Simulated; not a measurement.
## Collinear magnetic orders of CoPd3

Wanted: the moments of CoPd3 and the energy of each order that was tried.

Method: PBEsol; plane-wave spin-polarised DFT, collinear, default PAW files, self-consistent single point.

### 1. Set-up

Symmetry: P6_3/mmc, No. 194, hexagonal system. The conventional cell has a = 5.493 Å, b = 5.493 Å, c = 4.465 Å, α = 90.00°, β = 90.00°, γ = 120.00°. Nearest to Co lie 12 Pd at 2.72 to 2.75 Å. Pd has 8 Pd at 2.70 to 2.80 Å and 4 Co at 2.72 to 2.75 Å nearest. Farther neighbours are not listed.

As a file:

```cif
data_structure
_symmetry_space_group_name_H-M 'P6_3/mmc'
_symmetry_Int_Tables_number 194
_cell_length_a 5.4929
_cell_length_b 5.4929
_cell_length_c 4.4652
_cell_angle_alpha 90.000
_cell_angle_beta 90.000
_cell_angle_gamma 120.000
_cell_volume 116.68
loop_
_atom_site_label
_atom_site_type_symbol
_atom_site_symmetry_multiplicity
_atom_site_Wyckoff_symbol
_atom_site_fract_x
_atom_site_fract_y
_atom_site_fract_z
_atom_site_occupancy
Co1 Co 2 d 0.66667 0.33333 0.25000 1
Pd1 Pd 6 h 0.33955 0.16978 0.75000 1
```

### 2. Run 1 (ferro ++)

The first start has every moment pointing the same way.

File input.yaml:

```yaml
crystal:
  lattice:
    - [5.4929139719, 0.0, 0.0]
    - [-2.746456986, 4.7570030405, 0.0]
    - [0.0, 0.0, 4.465216]
  atoms:
    - { symbol: Co, position: [0.66666667, 0.33333333, 0.25], spin: 2.0 }
    - { symbol: Co, position: [0.33333333, 0.66666667, 0.75], spin: 2.0 }
    - { symbol: Pd, position: [0.339552, 0.169776, 0.75] }
    - { symbol: Pd, position: [0.830224, 0.169776, 0.75] }
    - { symbol: Pd, position: [0.830224, 0.660448, 0.75] }
    - { symbol: Pd, position: [0.660448, 0.830224, 0.25] }
    - { symbol: Pd, position: [0.169776, 0.830224, 0.25] }
    - { symbol: Pd, position: [0.169776, 0.339552, 0.25] }
magnetization:
  spin_polarized: true
kpoints:
  mp_grid: { grid: [10, 10, 10] }
hamiltonian:
  xc: pbesol
scf:
  occupations: { method: fermi_dirac, width: 0.05 }
  lower_state_search: "off"
checkpoint:
  write: ground.run
  compress: false
  write_wavefunctions: false
  write_every: 100000
```

Started as:

```
$ dft run input.yaml --threads 4 --pin off --max-ram 8192MiB --backend cpu --events-out ev --progress --plain --runs-dir out
```

Numbers of over 12 decimals in the logs are rounded to 6 here.

The log of the run:

```text
Engine: dft, aarch64-unknown-linux-gnu
Pseudopotentials: kind: paw
Pseudopotential: Co, paw, valence charge 17, recommended cutoff 420 eV (normal), Co.paw
Pseudopotential: Pd, paw, valence charge 18, recommended cutoff 420 eV (normal), Pd.paw
Functional definition: PBEsol
  exchange = pbesol_x
  correlation = pbesol_c
Crystal: 8 atoms, lattice volume = 116.675 Å³
Basis set: ecut = 420 eV, 2301 PW (Γ)
Bands: 88, of which v1, the nominal top of the filled ones, is band 71 counted from 1 (70 counted from 0)
Symmetry: 24 space group operations
Space group: P63/mmc (ITA 194), of the structure as read, at distance tolerance 4.9e-5 Å
Magnetic group: BNS 194.263 (UNI 1493), of the structure as read, at distance tolerance 4.9e-5 Å
k-points: 84 of 1000
Non-local potential: Co, projectors of the file, l = 0: 3, l = 1: 2, l = 2: 3, l = 3: 1
Non-local potential: Pd, projectors of the file, l = 0: 2, l = 1: 2, l = 2: 2, l = 3: 1
PAW form: soft (Blöchl's): semilocal exchange-correlation on the pseudo side does not see the compensation charge
PAW frozen core: Co, regenerated for the run's functional, and the local potential with it (the file was generated under x = pbe(κ = 0.804, μ = 0.219515), c = pbe(β = 0.066725))
PAW frozen core: Pd, regenerated for the run's functional, and the local potential with it (the file was generated under x = pbe(κ = 0.804, μ = 0.219515), c = pbe(β = 0.066725))
PAW one-centre angular grid: Co, 590 points (default); XC on 64 Gauss nodes
PAW one-centre angular grid: Pd, 590 points (default); XC on 64 Gauss nodes
Initial density: superposition of atomic densities (chi_scale 0.1, normalization cell)
Starting moments: Σ|m| = 4 μB on 2 of 8 sites
Initial wavefunctions: pseudopotential atomic-orbital guess
Functional: x = pbesol(κ = 0.804, μ = 0.123457), c = pbesol(β = 0.046)
SCF iter   1: F=—  HF=-51653.495141 eV  |F-HF|=—  |Δ(HF+E_count)|=         —  Δρ=3.00e-1 (↑1.41e-1 ↓3.00e-1)  dr2=2.48e2  dr2_m=1.16e1  M=0.523 μB ∫|m|=0.588 μB  β_m=0.30  ethr=3.10e-3  ⟨swp⟩=6.0  Hψ=52182  notcnv=0  defer=177
preconditioner: auto → Kerker (q_TF=auto, 2.819 Å⁻¹)  [metal: Δε(μ)=0.002 eV  Ē_g=8.375 eV  σ=0.050 eV  W_gap=0.01  n_scr=46 (ndim 8)  ℏωp=30.4 eV  f_vac=0.000  D(μ)=12.92/eV (n_scr^D=162)]
spin=Collinear: Kerker preconditioning applied to the charge; magnetization (m = ρ↑ − ρ↓) channel mixes plain (no charge-response kernel on spin).
SCF iter   2: F=—  HF=-51633.712885 eV  |F-HF|=—  |Δ(HF+E_count)|=    1.98e1  Δρ=2.61e-1 (↑1.05e-1 ↓2.61e-1)  dr2=9.67e1  dr2_m=7.44e0  M=6.659 μB ∫|m|=6.724 μB  β_m=1.00  ethr=3.10e-3  ⟨swp⟩=3.2  Hψ=33584  notcnv=0  defer=1124
SCF iter   3: F=—  HF=-51626.652689 eV  |F-HF|=—  |Δ(HF+E_count)|=    7.06e0  Δρ=1.76e-1 (↑5.95e-2 ↓1.76e-1)  dr2=4.73e1  dr2_m=1.11e1  M=3.213 μB ∫|m|=3.418 μB  β_m=0.30  ethr=3.10e-3  ⟨swp⟩=3.0  Hψ=31963  notcnv=0  defer=1014
SCF iter   4: F=—  HF=-51626.843331 eV  |F-HF|=—  |Δ(HF+E_count)|=   1.91e-1  Δρ=1.65e-1 (↑5.85e-2 ↓1.65e-1)  dr2=4.75e1  dr2_m=3.58e0  M=7.032 μB ∫|m|=7.275 μB  β_m=1.00  ethr=3.10e-3  ⟨swp⟩=2.5  Hψ=25331  notcnv=0  defer=1193
SCF iter   5: F=—  HF=-51624.354284 eV  |F-HF|=—  |Δ(HF+E_count)|=    2.49e0  Δρ=1.48e-1 (↑3.79e-2 ↓1.48e-1)  dr2=1.57e1  dr2_m=8.86e0  M=4.564 μB ∫|m|=4.840 μB  β_m=0.30  ethr=3.10e-3  ⟨swp⟩=2.3  Hψ=28663  notcnv=0  defer=1172
SCF iter   6: F=—  HF=-51624.664779 eV  |F-HF|=—  |Δ(HF+E_count)|=   3.10e-1  Δρ=3.01e-2 (↑3.00e-2 ↓3.01e-2)  dr2=3.98e0  dr2_m=2.57e-2  M=6.398 μB ∫|m|=6.693 μB  β_m=1.00  ethr=3.10e-3  ⟨swp⟩=2.0  Hψ=18178  notcnv=0  defer=1229
SCF iter   7: F=—  HF=-51624.855994 eV  |F-HF|=—  |Δ(HF+E_count)|=   1.91e-1  Δρ=1.91e-2 (↑1.91e-2 ↓7.26e-3)  dr2=2.29e-1  dr2_m=1.76e-1  M=6.236 μB ∫|m|=6.577 μB  β_m=0.30  ethr=2.81e-3  ⟨swp⟩=1.9  Hψ=14327  notcnv=0  defer=1228
SCF iter   8: F=—  HF=-51625.018126 eV  |F-HF|=—  |Δ(HF+E_count)|=   1.62e-1  Δρ=1.59e-2 (↑1.29e-2 ↓1.59e-2)  dr2=8.83e-3  dr2_m=2.22e-1  M=6.184 μB ∫|m|=6.544 μB  β_m=0.30  ethr=1.61e-4  ⟨swp⟩=2.0  Hψ=22934  notcnv=0  defer=1228
Mixer restart at iter 8: flushing history
spin-set hold released at iteration 8 (site moments contracting): the magnetisation degrees of freedom join the quasi-Newton model from the next iteration; the mixer history was flushed
SCF iter   9: F=—  HF=-51625.105677 eV  |F-HF|=—  |Δ(HF+E_count)|=   8.76e-2  Δρ=1.04e-2 (↑8.92e-3 ↓1.04e-2)  dr2=2.50e-3  dr2_m=9.90e-2  M=6.230 μB ∫|m|=6.609 μB  β_m=0.63  ethr=6.22e-6  ⟨swp⟩=2.0  Hψ=22992  notcnv=0  defer=1228
SCF iter  10: F=—  HF=-51625.201452 eV  |F-HF|=—  |Δ(HF+E_count)|=   9.58e-2  Δρ=6.57e-3 (↑1.58e-3 ↓6.57e-3)  dr2=6.46e-2  dr2_m=8.66e-3  M=6.300 μB ∫|m|=6.742 μB  β_m=0.52  ethr=1.76e-6  ⟨swp⟩=3.0  Hψ=30579  notcnv=0  defer=1222
SCF iter  11: F=—  HF=-51625.201674 eV  |F-HF|=—  |Δ(HF+E_count)|=   2.22e-4  Δρ=7.51e-3 (↑1.32e-3 ↓7.51e-3)  dr2=6.22e-2  dr2_m=1.55e-2  M=6.368 μB ∫|m|=6.817 μB  β_m=0.58  ethr=1.76e-6  ⟨swp⟩=2.1  Hψ=27435  notcnv=0  defer=1217
SCF iter  12: F=—  HF=-51625.201547 eV  |F-HF|=—  |Δ(HF+E_count)|=   1.27e-4  Δρ=5.63e-3 (↑8.29e-4 ↓5.63e-3)  dr2=3.82e-2  dr2_m=7.93e-3  M=6.372 μB ∫|m|=6.833 μB  β_m=0.79  ethr=1.76e-6  ⟨swp⟩=1.5  Hψ=15418  notcnv=0  defer=1217
SCF iter  13: F=—  HF=-51625.200571 eV  |F-HF|=—  |Δ(HF+E_count)|=   9.76e-4  Δρ=1.33e-3 (↑2.28e-4 ↓1.33e-3)  dr2=2.24e-3  dr2_m=4.15e-4  M=6.363 μB ∫|m|=6.835 μB  β_m=0.58  ethr=1.76e-6  ⟨swp⟩=2.0  Hψ=17630  notcnv=0  defer=1217
SCF iter  14: F=—  HF=-51625.200511 eV  |F-HF|=—  |Δ(HF+E_count)|=   6.01e-5  Δρ=3.74e-4 (↑5.62e-5 ↓3.74e-4)  dr2=1.86e-4  dr2_m=2.97e-5  M=6.358 μB ∫|m|=6.833 μB  β_m=0.79  ethr=1.58e-6  ⟨swp⟩=1.0  Hψ=13589  notcnv=0  defer=1217
SCF iter  15: F=—  HF=-51625.200518 eV  |F-HF|=—  |Δ(HF+E_count)|=   6.78e-6  Δρ=3.58e-4 (↑4.89e-5 ↓3.58e-4)  dr2=1.83e-4  dr2_m=2.58e-5  M=6.359 μB ∫|m|=6.833 μB  β_m=0.90  ethr=1.31e-7  ⟨swp⟩=1.0  Hψ=13567  notcnv=0  defer=1217
SCF iter  16: F=—  HF=-51625.200510 eV  |F-HF|=—  |Δ(HF+E_count)|=   7.10e-6  Δρ=1.83e-5 (↑9.11e-6 ↓1.83e-5)  dr2=6.77e-7  dr2_m=2.55e-8  M=6.360 μB ∫|m|=6.835 μB  β_m=0.45  ethr=1.29e-7  ⟨swp⟩=1.0  Hψ=13567  notcnv=0  defer=1217
SCF iter  17: F=—  HF=-51625.200508 eV  |F-HF|=—  |Δ(HF+E_count)|=   2.86e-6  Δρ=8.24e-6 (↑1.14e-6 ↓8.24e-6)  dr2=8.06e-8  dr2_m=1.67e-8  M=6.360 μB ∫|m|=6.836 μB  β_m=0.62  ethr=7.04e-11  ⟨swp⟩=2.0  Hψ=36895  notcnv=0
SCF iter  18: F=-51625.200508 eV  HF=-51625.200508 eV  |F-HF|=3.22e-8  |Δ(HF+E_count)|=   4.38e-9  Δρ=5.71e-6 (↑6.70e-7 ↓5.71e-6)  dr2=4.17e-8  dr2_m=7.53e-9  M=6.360 μB ∫|m|=6.835 μB  ethr=5.68e-11  ⟨swp⟩=1.0  Hψ=29023  notcnv=0
SCF 1 converged in 18 iterations: F = -51625.200508 eV  dr2 = 4.17e-8
  greatest PAW one-centre occupation: 1.002 electrons in one spin orbital (limit 2), on the Co atom at site 1 (counted from 0), in its partial waves of l = 1
SCF converged after 18 iterations
Magnetization: 6.3605 μB (74.1802 up, 67.8198 down)
Absolute magnetization: 6.8356 μB (∫|ρ↑−ρ↓|, with the PAW one-centre terms)
Spin contamination: 0.1677 ħ² per cell (⟨S²⟩ above its minimum at these occupations)
Per-site moments (μB) at R_I (Å): [(2.183804, 1.122572), (2.183804, 1.122572), (0.366659, 1.111778), (0.366659, 1.111778), (0.366659, 1.111778), (0.366659, 1.111778), (0.366659, 1.111778), (0.366659, 1.111778)]
Free energy (F): -51625.200508 eV
Harris-Foulkes:  -51625.200508 eV  (|F-HF|=3.22e-8)
Internal energy: -51625.103501 eV  (E = F + TS)
E sigma→0 (E₀):  -51625.152004 eV
Entropy (-TS):   -0.097007 eV (-12.126 meV/atom)
Fermi energy:    18.345528 eV
--- Per-component energies (eV) ---
  E_band       = -1494.485226
  E_kinetic    = 3971.336798
  E_local      = -16896.989818  (includes V_loc(G=0)·N_el)
  E_nonlocal   = 2233.153271
  E_hartree    = 6908.882108
  E_xc         = -1315.330859
  E_vxc        = -1667.675001  (∫ρ·V_xc dr)
  E_paw        = -25075.118363  (= ΣΔE_a)
  E_vpaw       = -2952.082536  (= ΣTr[D̂ρ^β])
  E_aug_tail   = 0.001380  (compensation charges beyond the density's cutoff)
  E_ewald      = -21453.230001
  E_core_change = 2.191983  (= ΣΔE_core)
  E_smearing   = -0.097007  (= −TS)
  E_closure    = 0.000000  (closes the sum)
  Σ components = -51625.200508   (vs F -51625.200508, Δ=0.00e0)
```

Run time: 44 s. Hardware: 4 threads of Arm Neoverse V1, shared host; peak memory 1.3 GiB; 2.9 min of CPU time.

Site moment by atom:

```
atom  site moment (μB)
 Co1              2.18
 Co2              2.18
 Pd3              0.37
 Pd4              0.37
 Pd5              0.37
 Pd6              0.37
 Pd7              0.37
 Pd8              0.37
```

The run ends ferromagnetic, with moments up to 2.18 μB.

### 3. Start 2: antiferro +−

Now an order with opposed moments, at the same cutoff and smearing.

Edit input.yaml of step 2 so:

```diff
@@ -7,3 +7,3 @@
     - { symbol: Co, position: [0.66666667, 0.33333333, 0.25], spin: 2.0 }
-    - { symbol: Co, position: [0.33333333, 0.66666667, 0.75], spin: 2.0 }
+    - { symbol: Co, position: [0.33333333, 0.66666667, 0.75], spin: -2.0 }
     - { symbol: Pd, position: [0.339552, 0.169776, 0.75] }
```

The log of the run:

```text
[...]
Crystal: 8 atoms, lattice volume = 116.675 Å³
Basis set: ecut = 420 eV, 2301 PW (Γ)
Bands: 88, of which v1, the nominal top of the filled ones, is band 71 counted from 1 (70 counted from 0)
Symmetry: 12 space group operations
[...]
k-points: 84 of 1000 (time reversal used)
[...]
Starting moments: Σ|m| = 4 μB on 2 of 8 sites
Starting magnetic order: antiferromagnet; an inversion exchanges its spin sublattices: spin-degenerate at every k-point
[...]
SCF iter   1: F=—  HF=-51653.503840 eV  |F-HF|=—  |Δ(HF+E_count)|=         —  Δρ=2.34e-1 (↑2.34e-1 ↓2.34e-1)  dr2=2.48e2  dr2_m=1.15e1  M=-0.000 μB ∫|m|=0.520 μB  β_m=0.30  ethr=3.10e-3  ⟨swp⟩=6.0  Hψ=52068  notcnv=0  defer=193
[...]
SCF iter  24: F=-51624.942960 eV  HF=-51624.942960 eV  |F-HF|=5.51e-8  |Δ(HF+E_count)|=  5.60e-10  Δρ=5.60e-6 (↑5.60e-6 ↓2.98e-6)  dr2=6.20e-8  dr2_m=6.65e-9  M=0.000 μB ∫|m|=5.091 μB  ethr=7.04e-11  ⟨swp⟩=1.0  Hψ=28988  notcnv=0
SCF 1 converged in 24 iterations: F = -51624.942960 eV  dr2 = 6.20e-8
[...]
SCF converged after 24 iterations
Magnetization: 0.0000 μB (71.0000 up, 71.0000 down)
Absolute magnetization: 5.0831 μB (∫|ρ↑−ρ↓|, with the PAW one-centre terms)
[...]
Per-site moments (μB) at R_I (Å): [(2.177344, 1.122572), (-2.177315, 1.122572), (0.043581, 1.111778), (0.043581, 1.111778), (0.043581, 1.111778), (-0.043579, 1.111778), (-0.043579, 1.111778), (-0.043579, 1.111778)]
Free energy (F): -51624.942960 eV
[...]
Internal energy: -51624.809139 eV  (E = F + TS)
E sigma→0 (E₀):  -51624.876049 eV
Entropy (-TS):   -0.133821 eV (-16.728 meV/atom)
Fermi energy:    18.299534 eV
[...]
```

Elapsed: 97 s, on 4 threads; peak memory 1.3 GiB; 6.4 min of CPU time.

Site moment by atom:

```
atom  site moment (μB)
 Co1              2.18
 Co2             -2.18
 Pd3              0.04
 Pd4              0.04
 Pd5              0.04
 Pd6             -0.04
 Pd7             -0.04
 Pd8             -0.04
```

The run ends antiferromagnetic, with moments up to 2.18 μB, 32.2 meV an atom above the first run in free energy.

### 4. Run 3 (antiferro q=(0,0,1/2) +−+−)

Wavevectors q are in fractions of the reciprocal vectors of the first cell as typed.

This order needs a doubled cell of 16 atoms.

File input.yaml:

```yaml
crystal:
  lattice:
    - [5.4929139719, 0.0, 0.0]
    - [-2.746456986, 4.7570030405, 0.0]
    - [0.0, 0.0, 8.930432]
  atoms:
    - { symbol: Co, position: [0.66666667, 0.33333333, 0.125], spin: 2.0 }
    - { symbol: Co, position: [0.66666667, 0.33333333, 0.625], spin: -2.0 }
    - { symbol: Co, position: [0.33333333, 0.66666667, 0.375], spin: 2.0 }
    - { symbol: Co, position: [0.33333333, 0.66666667, 0.875], spin: -2.0 }
    - { symbol: Pd, position: [0.339552, 0.169776, 0.375] }
    - { symbol: Pd, position: [0.339552, 0.169776, 0.875] }
    - { symbol: Pd, position: [0.830224, 0.169776, 0.375] }
    - { symbol: Pd, position: [0.830224, 0.169776, 0.875] }
    - { symbol: Pd, position: [0.830224, 0.660448, 0.375] }
    - { symbol: Pd, position: [0.830224, 0.660448, 0.875] }
    - { symbol: Pd, position: [0.660448, 0.830224, 0.125] }
    - { symbol: Pd, position: [0.660448, 0.830224, 0.625] }
    - { symbol: Pd, position: [0.169776, 0.830224, 0.125] }
    - { symbol: Pd, position: [0.169776, 0.830224, 0.625] }
    - { symbol: Pd, position: [0.169776, 0.339552, 0.125] }
    - { symbol: Pd, position: [0.169776, 0.339552, 0.625] }
magnetization:
  spin_polarized: true
kpoints:
  mp_grid: { grid: [10, 10, 5] }
hamiltonian:
  xc: pbesol
scf:
  occupations: { method: fermi_dirac, width: 0.05 }
  lower_state_search: "off"
checkpoint:
  write: ground.run
  compress: false
  write_wavefunctions: false
  write_every: 100000
```

The log of the run:

```text
[...]
Crystal: 16 atoms, lattice volume = 233.350 Å³
Basis set: ecut = 420 eV, 4571 PW (Γ)
Bands: 176, of which v1, the nominal top of the filled ones, is band 142 counted from 1 (141 counted from 0)
Symmetry: 12 space group operations
[...]
k-points: 58 of 500
[...]
Starting moments: Σ|m| = 8 μB on 4 of 16 sites
[...]
Free energy (F): -103250.000825 eV
[...]
Internal energy: -103249.777450 eV  (E = F + TS)
E sigma→0 (E₀):  -103249.889138 eV
Entropy (-TS):   -0.223375 eV (-13.961 meV/atom)
Fermi energy:    18.287536 eV
[...]
[key lines of the parts left out:]
SCF converged after 20 iterations
Magnetization: 0.0000 μB (142.0000 up, 142.0000 down)
```

The job ended after 66 s (4 threads; peak memory 2.8 GiB; 4.4 min of CPU time).

(Part 1 of 2 ends here.)

[Logs and program files are shortened in this print: banners, set-up blocks, solver, clock and traceback lines can be left out without a mark of their own.]

[Logs are printed without paths, hosts, clocks, repeated set-up lines and the standing remarks that a program may print on its own settings, such as how far it seeks lower states.]

[Hosts, paths, dates, database ids (printed as entryN), source tags and the programs' standing remarks are cut or masked in the printed files.]

[Where a cell is said to come from a database of computed structures, the database is the Materials Project.]
